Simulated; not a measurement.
# The hydrogen interstitial H_i (antibonding, by C) in SiC (F-43m) at charge +1

One charge state (+1) of a hydrogen interstitial in SiC (F-43m), run in a cell of 54 host atoms with 1 H put in.

Program: an electronic-structure code. Level of theory: plane-wave PAW DFT, r2SCAN; relaxation and single points of a defect supercell at fixed charge in a uniform background. Results are calculated unless marked as measured.

Most raw output is cut from this account.

**1. The starting structure**

The cell holds 55 atoms: 27 Si, 27 C and 1 H. Cell: a = 9.242 Å, b = 9.242 Å, c = 9.242 Å, α = 60.0°, β = 60.0°, γ = 60.0°. It derives from SiC (space group F-43m). Nearest the centre at fractional (0.465, 0.465, 0.271): H55 at 0.00 Å, C28 at 1.10 Å, Si33 at 1.84 Å, Si45 at 1.84 Å, Si27 at 1.84 Å, C44 at 2.27 Å, C32 at 2.27 Å, C26 at 2.27 Å. The cell carries charge +1.

Coordinates:

```xyz
55
Lattice="0.0000 6.5349 6.5349 6.5349 0.0000 6.5349 6.5349 6.5349 0.0000" Properties=species:S:1:pos:R:3 pbc="T T T"
Si    0.0000    0.0000    0.0000
C     1.0891    1.0891    1.0891
Si    2.1783    2.1783    0.0000
C     3.2674    3.2674    1.0891
Si    4.3566    4.3566    0.0000
C     5.4457    5.4457    1.0891
Si    2.1783    0.0000    2.1783
C     3.2674    1.0891    3.2674
Si    4.3566    2.1783    2.1783
C     5.4457    3.2674    3.2674
Si    6.5349    4.3566    2.1783
C     7.6240    5.4457    3.2674
Si    4.3566    0.0000    4.3566
C     5.4457    1.0891    5.4457
Si    6.5349    2.1783    4.3566
C     7.6240    3.2674    5.4457
Si    8.7132    4.3566    4.3566
C     9.8023    5.4457    5.4457
Si    0.0000    2.1783    2.1783
C     1.0891    3.2674    3.2674
Si    2.1783    4.3566    2.1783
C     3.2674    5.4457    3.2674
Si    4.3566    6.5349    2.1783
C     5.4457    7.6240    3.2674
Si    2.1783    2.1783    4.3566
C     3.2674    3.2674    5.4457
Si    4.3566    4.3566    4.3566
C     5.4457    5.4457    5.4457
Si    6.5349    6.5349    4.3566
C     7.6240    7.6240    5.4457
Si    4.3566    2.1783    6.5349
C     5.4457    3.2674    7.6240
Si    6.5349    4.3566    6.5349
C     7.6240    5.4457    7.6240
Si    8.7132    6.5349    6.5349
C     9.8023    7.6240    7.6240
Si    0.0000    4.3566    4.3566
C     1.0891    5.4457    5.4457
Si    2.1783    6.5349    4.3566
C     3.2674    7.6240    5.4457
Si    4.3566    8.7132    4.3566
C     5.4457    9.8023    5.4457
Si    2.1783    4.3566    6.5349
C     3.2674    5.4457    7.6240
Si    4.3566    6.5349    6.5349
C     5.4457    7.6240    7.6240
Si    6.5349    8.7132    6.5349
C     7.6240    9.8023    7.6240
Si    4.3566    4.3566    8.7132
C     5.4457    5.4457    9.8023
Si    6.5349    6.5349    8.7132
C     7.6240    7.6240    9.8023
Si    8.7132    8.7132    8.7132
C     9.8023    9.8023    9.8023
H     4.8107    4.8107    6.0808
```

The host's dielectric constants go in as inputs: 7.06 for the electrons alone, 10.43 with the ions, computed on the host (DFPT, PBEsol, on the r2SCAN cell), and a cell off the functional's own equilibrium shifts the ionic part.

The cell's shortest repeat is 9.2 Å.

**2. Relaxation, r2SCAN**

Each atom starts 0.05 Å or so off its site in a random direction: a symmetric start keeps its symmetry, and would miss off-centre moves and Jahn–Teller distortions. Forces are taken on a 2×2×2 shifted mesh. The cell holds 1 electron fewer than the neutral one, with a uniform background that keeps it neutral on the whole.

File qp1.relax/input.yaml:

```yaml
crystal:
  lattice:
    - [0.0, 2.17829624, 2.17829624]
    - [2.17829624, 0.0, 2.17829624]
    - [2.17829624, 2.17829624, 0.0]
  atoms:
    - { symbol: Si, position: [0.0, 0.0, 0.0] }
    - { symbol: C, position: [0.25, 0.25, 0.25] }
  supercell: [3, 3, 3]
  defects:
    - { interstitial: { symbol: H, position: [0.465256, 0.465256, 0.2709] } }
total_charge: 1
basis:
  ecutwfc: 500
  xc_grid: 2
hamiltonian:
  xc: r2scan
  pseudopotentials: { kind: paw, paw: { folder: soft_1 } }
kpoints:
  mp_grid: { grid: [2, 2, 2], shift: [0.5, 0.5, 0.5] }
scf:
  occupations: { method: fixed }
  max_iter: 60
output:
  forces: true
  charged_corrections: { epsilon: 7.06, static_epsilon: 10.43 }
relax:
  f_tol: 0.02
  max_steps: 80
  random_displacement: { amplitude: 0.05, seed: 9822 }
checkpoint:
  write: "../qp1.relax.run"
  compress: false
  write_wavefunctions: true
  write_every: 100000
```

Launch:

```console
$ dft run input.yaml --threads 4 --pin off --max-ram 7536MiB --backend cpu --events-out ev --progress --plain --runs-dir out
```

Run time: 3.6 min. Hardware: 4 threads of Arm Neoverse V2, shared host; peak memory 2.7 GiB.

The steps of the relaxation:

```tsv
step	energy less that of the first step (eV)	largest force component (eV/Å)
1	0.0000	3.5820
2	-1.8842	1.4336
3	-2.3761	0.4122
4	-2.3840	0.0720
5	-2.3842	0.0141
6	-2.3842	0.0088
7	-2.3842	0.0145
8	-2.3843	0.0230
9	-2.3846	0.0687
10	-2.3849	0.0658
11	-2.3833	0.3689
12	-2.3879	0.0619
13	-2.3878	0.1768
14	-2.3895	0.0296
15	-2.3899	0.0038
```

Relaxation steps 11, 13 were tried and not accepted.

The atoms that moved most (Å, from the sites as typed, ahead of the random displacement, the mean shift of all atoms taken out):

```tsv
atom	dx	dy	dz	length
H55	-0.025	-0.169	-0.135	0.218
Si27	-0.062	-0.046	-0.118	0.142
Si33	0.090	-0.025	0.059	0.111
Si45	-0.031	0.074	0.048	0.093
C28	-0.023	-0.009	0.061	0.066
C34	0.018	0.017	0.019	0.032
C30	-0.020	-0.020	0.008	0.029
C22	-0.010	0.019	-0.013	0.025
```

The largest force component ends at 0.0038 eV/Å, within the tolerance of 0.02 eV/Å. The energy fell by 2.39 eV, counted from the randomly displaced start.

Neighbours of H55 at the end:

```tsv
atom	distance (Å)
C28	1.110
Si27	1.808
Si33	1.974
C26	2.108
Si45	2.119
C32	2.269
C44	2.406
Si31	2.573
```

**3. Single point on the relaxed structure**

This run also reports how far each state near the gap is spread.

File qp1.point/input.yaml:

```yaml
crystal:
  checkpoint: "../qp1.relax.run"
  host: checkpoint
total_charge: 1
basis:
  ecutwfc: 500
  xc_grid: 2
hamiltonian:
  xc: r2scan
  pseudopotentials: { kind: paw, paw: { folder: soft_1 } }
kpoints:
  mp_grid: { grid: [2, 2, 2], shift: [0.5, 0.5, 0.5] }
scf:
  occupations: { method: fixed }
  max_iter: 60
output:
  forces: true
  eigenvalues: true
  charged_corrections:
    epsilon: 7.06
    static_epsilon: 10.43
    defect_position: [0.465256, 0.465256, 0.2709]
  eigenstates: { localisation: true }
  populations: true
  band_densities: [{ bands: [v1, v1] }, { bands: [c1, c1] }]
  write_density: true
  write_potential: true
  volumetric_format: npy
checkpoint:
  read: "../qp1.relax.run"
  write: "../qp1.point.run"
  compress: false
  write_wavefunctions: false
  write_every: 100000
```

The job ended after 19 s (4 threads; peak memory 2.3 GiB).

From eigenstates.tsv, first k-point; energies on the run's zero. The participation number counts the atoms that a state is spread over, of 55; bands count from 0.

```tsv
spin	band	energy (eV)	occupation	participation	largest share on	share
both	102	8.558	2.00	38.1	C40	0.04
both	103	8.658	2.00	39.8	C2	0.04
both	104	8.744	2.00	41.7	C6	0.04
both	105	8.759	2.00	42.6	C2	0.04
both	106	9.276	2.00	38.8	C42	0.04
both	107	9.295	2.00	39.7	C50	0.04
both	108	12.163	0.00	48.5	Si27	0.04
both	109	12.259	0.00	50.1	Si29	0.04
both	110	12.276	0.00	51.0	Si29	0.03
both	111	12.869	0.00	42.4	Si29	0.06
both	112	12.980	0.00	51.9	Si29	0.03
```

Under r2SCAN at the first k-point of a 2×2×2 shifted mesh, the highest filled state is spread over 40 of 55 atoms, and the lowest empty one, 2.87 eV above it, is spread over 49 of 55 atoms.

Valence electrons by atom (Löwdin), nearest atoms first, with the excess over far atoms of the same element, which can also hold differences between inequivalent host sites (the log counts sites from 0):

```tsv
atom	distance from the centre (Å)	electrons	excess
H55	0.22	0.715	-
C28	1.05	4.938	-0.025
Si45	1.93	2.921	-0.012
Si33	1.95	2.911	-0.023
Si27	1.98	2.895	-0.039
C44	2.27	4.966	0.003
C26	2.27	4.965	0.002
C32	2.28	4.966	0.003
```

Smooth density of the highest filled band in the ac plane at fractional y = 0.465, through the centre, with atoms of C and H within 0.45 Å of it.

Ten steps, logarithmic in the rise over the least value, from '_' (0.00 × 1e-2 Å⁻³) to '@' (3.78 × 1e-2 Å⁻³), each cell a mean:
```
--==++**++==--....::--======--..__::--==++++==--....
....::------::..........::::::....::....::----::....
--::____......------..________::--==--..________::--
++==::______::==++++--..______--++**++--______..--++
####==______::++##%%**::______--**%%%%++..____..--**
%%@@##--..__..++##@@@@++::..__::++%%@@%%==::..__--**
##@@@@**==::..--**%%@@%%**==::..==##@@@@##++--::..==
++##%%##**==::..--++####**++==..::==**%%##**++--..::
::==++++++==--....--==++++++==::__::--==++++==--....
....::------::........::----::..........::----::....
--::____........::::______....::--==--..______..::--
++==..______..--====::________::++**++--______..--++
##**--______..==****++::______--++####++..____..--**
%%%%##--::__..--**%%%%++::..__::++%%@@%%==::..__::++
##@@%%##==::__::==##%%##++--....==**%%@@##++--....==
==**%%##**==....::==++**++==::__::==**%%%%**++--..::
::--++++++==::....::--==++==::....::--++++++==--....
::..::----::..::::::..------....::::..::::----::..::
==::________..--==--..__......::--==--..______..--==
**==::______::==**++--________--++**++--______..==**
%%##==______::++##%%**::______--**##%%++..____..==##
@@@@##--::....==##@@@@++--::..::++%%@@%%==::....==**
%%@@@@##++--..--**%%@@%%**==::..==##@@@@##++--..::++
++##%%##**++::..--++**##**++==..::==**####**++--..--
```
Columns run along a (9.2 Å), rows up along c (9.2 Å). Atoms in or near the plane, at fractional coordinates: C at (0.08, 0.08), C at (0.08, 0.42), C at (0.08, 0.75), C at (0.42, 0.08), C at (0.42, 0.41), C at (0.42, 0.75), C at (0.75, 0.08), C at (0.75, 0.42), C at (0.75, 0.75), H at (0.44, 0.27).

Smooth density of the lowest empty band in the ac plane at fractional y = 0.465, through the centre, with atoms of C and H within 0.45 Å of it.

Ten steps, logarithmic in the rise over the least value, from '_' (0.01 × 1e-2 Å⁻³) to '@' (1.13 × 1e-2 Å⁻³), each cell a mean:
```
%%##++==**##%%@@%%##**==++##@@@@@@@@##++==**##@@@@@@
@@##++..--**%%%%%%%%**--::++##@@@@@@##++..--**%%@@@@
%%##++....==**##%%##**--__--++##%%%%##++..__==**##%%
####++::__..--++####**==____::==**##**++::__..--++##
####**==..____--**%%%%**--______--**####++::____::++
**%%%%**==--::--**%%@@%%**==------**##%%##++------==
**######******++**##%%%%##**********##%%%%##********
##****############********##%%%%%%##****########%%%%
%%**====**##%%%%%%##++====**%%@@@@%%**====++**%%@@@@
%%##==..==**##%%%%##++::::++##%%@@@@##++..::++##@@@@
%%##++..::==**######++--::==**##%%%%##++::..--**##%%
%%##++::..----++**##**==::::==++######**--__..--++##
%%%%##==::::..--**%%%%**--..::::==**####++::..__::++
##%%%%**++==--::**%%@@%%**==------++##%%%%**======++
%%%%%%%%##****++++%%@@@@%%**++******##%%%%%%########
%%%%########%%##**##%%@@%%##############%%%%##%%%%%%
%%##++++**##%%%%%%####%%##**##%%%%%%**++++**##%%@@@@
%%**==..--**##%%%%%%##**++==**##%%%%**==..::++##%%@@
%%**==..::==**##%%%%**++--::++**####**==..__--++##%%
##**==....::--++####**==::__::==**####++::__..::++**
####**==..____--**####++--..____==**####++::____..++
**%%%%##==--::--**##%%##**++++==--++##%%##++========
####%%%%##********####%%%%########****##%%##**######
%%##**######%%%%##########%%@@@@@@%%##**####%%%%@@%%
```
Columns run along a (9.2 Å), rows up along c (9.2 Å). Atoms in or near the plane, at fractional coordinates: C at (0.08, 0.08), C at (0.08, 0.42), C at (0.08, 0.75), C at (0.42, 0.08), C at (0.42, 0.41), C at (0.42, 0.75), C at (0.75, 0.08), C at (0.75, 0.42), C at (0.75, 0.75), H at (0.44, 0.27).

Valence density in the ac plane at fractional y = 0.465, through the centre, with atoms of C and H within 0.45 Å of it. It is the smooth field of the valence electrons, not physical close to the nuclei.

Ten even steps from '_' (0.1 e/Å³) to '@' (1.7 e/Å³), each cell a mean:
```
..::::::::....__....::::::......__....::::::........
..______________..________________..______________..
....__________......____________......____________..
::::..________..::::..__________..::::..__________::
++++--..______..--++++::________::==**==::________::
**@@##==..____..--##@@**::..____::++%%%%++::____..::
++@@@@**--..__..--**@@@@++::..__..==##@@%%==..__..::
::++****--::......--**##++--......::==****==::......
..::::::::....__....::--::::....__....::::::....__..
..______________________________....______________..
....____________....____________......____________..
--::..________..::::..__________..::::..__________::
++++--..______..--++++::..______::==**==::______..::
**@@##==..____..--##@@**--..____..++%%@@++::____..::
++@@@@**--..____::**@@@@**::..__..--##@@%%==..__..::
::++**++--..____..--##@@**--..__..::==****==::......
..::::::::....__..::++@@**--....__....::::::........
..________________..::%%**::..____..______________..
....__________........::::..____......____________..
--::..________..::::::..________..::::..__________::
++++--..______..--++++::..______::==**==::________::
**@@##==..____..==##@@**--..____::++%%%%++::____..::
++@@@@##--..__..--**@@@@++::..__..==##@@%%==..__..::
::++****--::......--++**++::..__..::==****==::......
```
Columns run along a (9.2 Å), rows up along c (9.2 Å). Atoms in or near the plane, at fractional coordinates: C at (0.08, 0.08), C at (0.08, 0.42), C at (0.08, 0.75), C at (0.42, 0.08), C at (0.42, 0.41), C at (0.42, 0.75), C at (0.75, 0.08), C at (0.75, 0.42), C at (0.75, 0.75), H at (0.44, 0.27).

**4. A twin run**

The first relaxation is repeated from undisplaced atoms, with a change in its input.

File qp1.try0/input.yaml:

```yaml
crystal:
  lattice:
    - [0.0, 2.17829624, 2.17829624]
    - [2.17829624, 0.0, 2.17829624]
    - [2.17829624, 2.17829624, 0.0]
  atoms:
    - { symbol: Si, position: [0.0, 0.0, 0.0] }
    - { symbol: C, position: [0.25, 0.25, 0.25] }
  supercell: [3, 3, 3]
  defects:
    - { interstitial: { symbol: H, position: [0.465256, 0.465256, 0.2709] } }
total_charge: 1
basis:
  ecutwfc: 500
  xc_grid: 2
hamiltonian:
  xc: r2scan
  pseudopotentials: { kind: paw, paw: { folder: soft_1 } }
kpoints:
  mp_grid: { grid: [2, 2, 2], shift: [0.5, 0.5, 0.5] }
scf:
  occupations: { method: fermi_dirac, width: 0.01 }
  max_iter: 60
output:
  forces: true
  charged_corrections:
    epsilon: 7.06
    static_epsilon: 10.43
    defect_position: [0.465256, 0.465256, 0.2709]
relax:
  f_tol: 0.02
  max_steps: 40
  escape_saddle: false
```

Run time: 69 s. Hardware: 4 threads; peak memory 2 GiB.

The change under test: symmetric start. Keys that steer the run, such as step limits, occupations and the start, can differ too, as the input shows.

Relaxation path:

```tsv
step	energy less that of the first step (eV)	largest force component (eV/Å)
1	0.0000	2.9276
2	-0.5861	0.8426
3	-0.6486	0.0861
4	-0.6511	0.0295
5	-0.6512	0.0168
```

The atoms that moved most (Å):

```tsv
atom	dx	dy	dz	length
Si27	-0.042	-0.042	-0.094	0.112
Si33	0.092	-0.042	0.042	0.109
Si45	-0.042	0.092	0.042	0.109
H55	-0.041	-0.041	0.031	0.066
C28	-0.034	-0.034	0.035	0.059
C12	-0.014	-0.009	0.014	0.022
C24	-0.009	-0.014	0.014	0.022
Si29	0.013	0.013	-0.013	0.022
```

With the change (symmetric start) the relaxation ends 0.006 eV above the first, level with it.

From the caveats of place-levels on the r2SCAN run of this state at a 2×2×2 shifted mesh, each cut to its opening words:

- charge +1: it parts from the run at its places by a charge that spreads by about 3 Å along one vector (1.3 Å or more is wide), by its potential at epsilon 7.06, taken for [...]

The relaxation ends 12 meV an atom lower, with a largest force component of 0.017 eV/Å.

**5. Results**

```yaml
charge: +1
total_moment: none, the run has no spin polarisation
energy_gained_in_the_first_finished_relaxation_of_this_state_as_set_up: 2.39 eV, from the start as set up
largest_displacement_from_the_places_given_at_the_start: 0.22 Å
neighbours_of_h55: C 1.11, Si 1.81, Si 1.97, C 2.11, Si 2.12, C 2.27 Å
highest_filled_state_at_the_first_k_point: spread over 40 of 55 atoms
lowest_empty_state_at_the_first_k_point: 2.87 eV above it, spread over 49 of 55 atoms
```

In words: At charge +1 the cell relaxes by 2.39 eV from its start (a figure that depends in part on that start) in its first finished relaxation; after the last one (r2SCAN) atoms stand up to 0.22 Å from the places given at the start; at the first k-point the highest filled state is spread over 40 of 55 atoms and the lowest empty one lies 2.87 eV above it. place-levels (r2SCAN) holds charge +1 at 0 μB, and puts (+1/0) at 1.80 eV (with band filling) (no change of the lowest state) above the valence top, with a gap of 1.71 eV. The energy fell by 2.390 eV from the randomly displaced start; against the sites as typed, H55 ends farthest off, by 0.22 Å, once the mean shift is taken out. Against a neutral run at the same places, place-levels reads the difference in charge as wide (3.05 Å where it is widest against the cell, wide from 1.31 Å); the carrier so read can be that of either run. With the change (symmetric start) the relaxation ends 0.006 eV above the first, level with it. Keep in mind: r2SCAN makes the gap too small and tends to spread out bound carriers.

[Logs are printed without paths, hosts, clocks, repeated set-up lines and the standing remarks that a program may print on its own settings, such as how far it seeks lower states.]

[Hosts, paths, dates, database ids (printed as entryN), source tags and the programs' standing remarks are cut or masked in the printed files.]

[A defect's name tells the site on which it was built; relaxed atoms can leave that site.]

[For some hosts the program warned that the k-mesh of the response run may be too coarse for force constants and the static dielectric constant; such warnings are not shown here.]
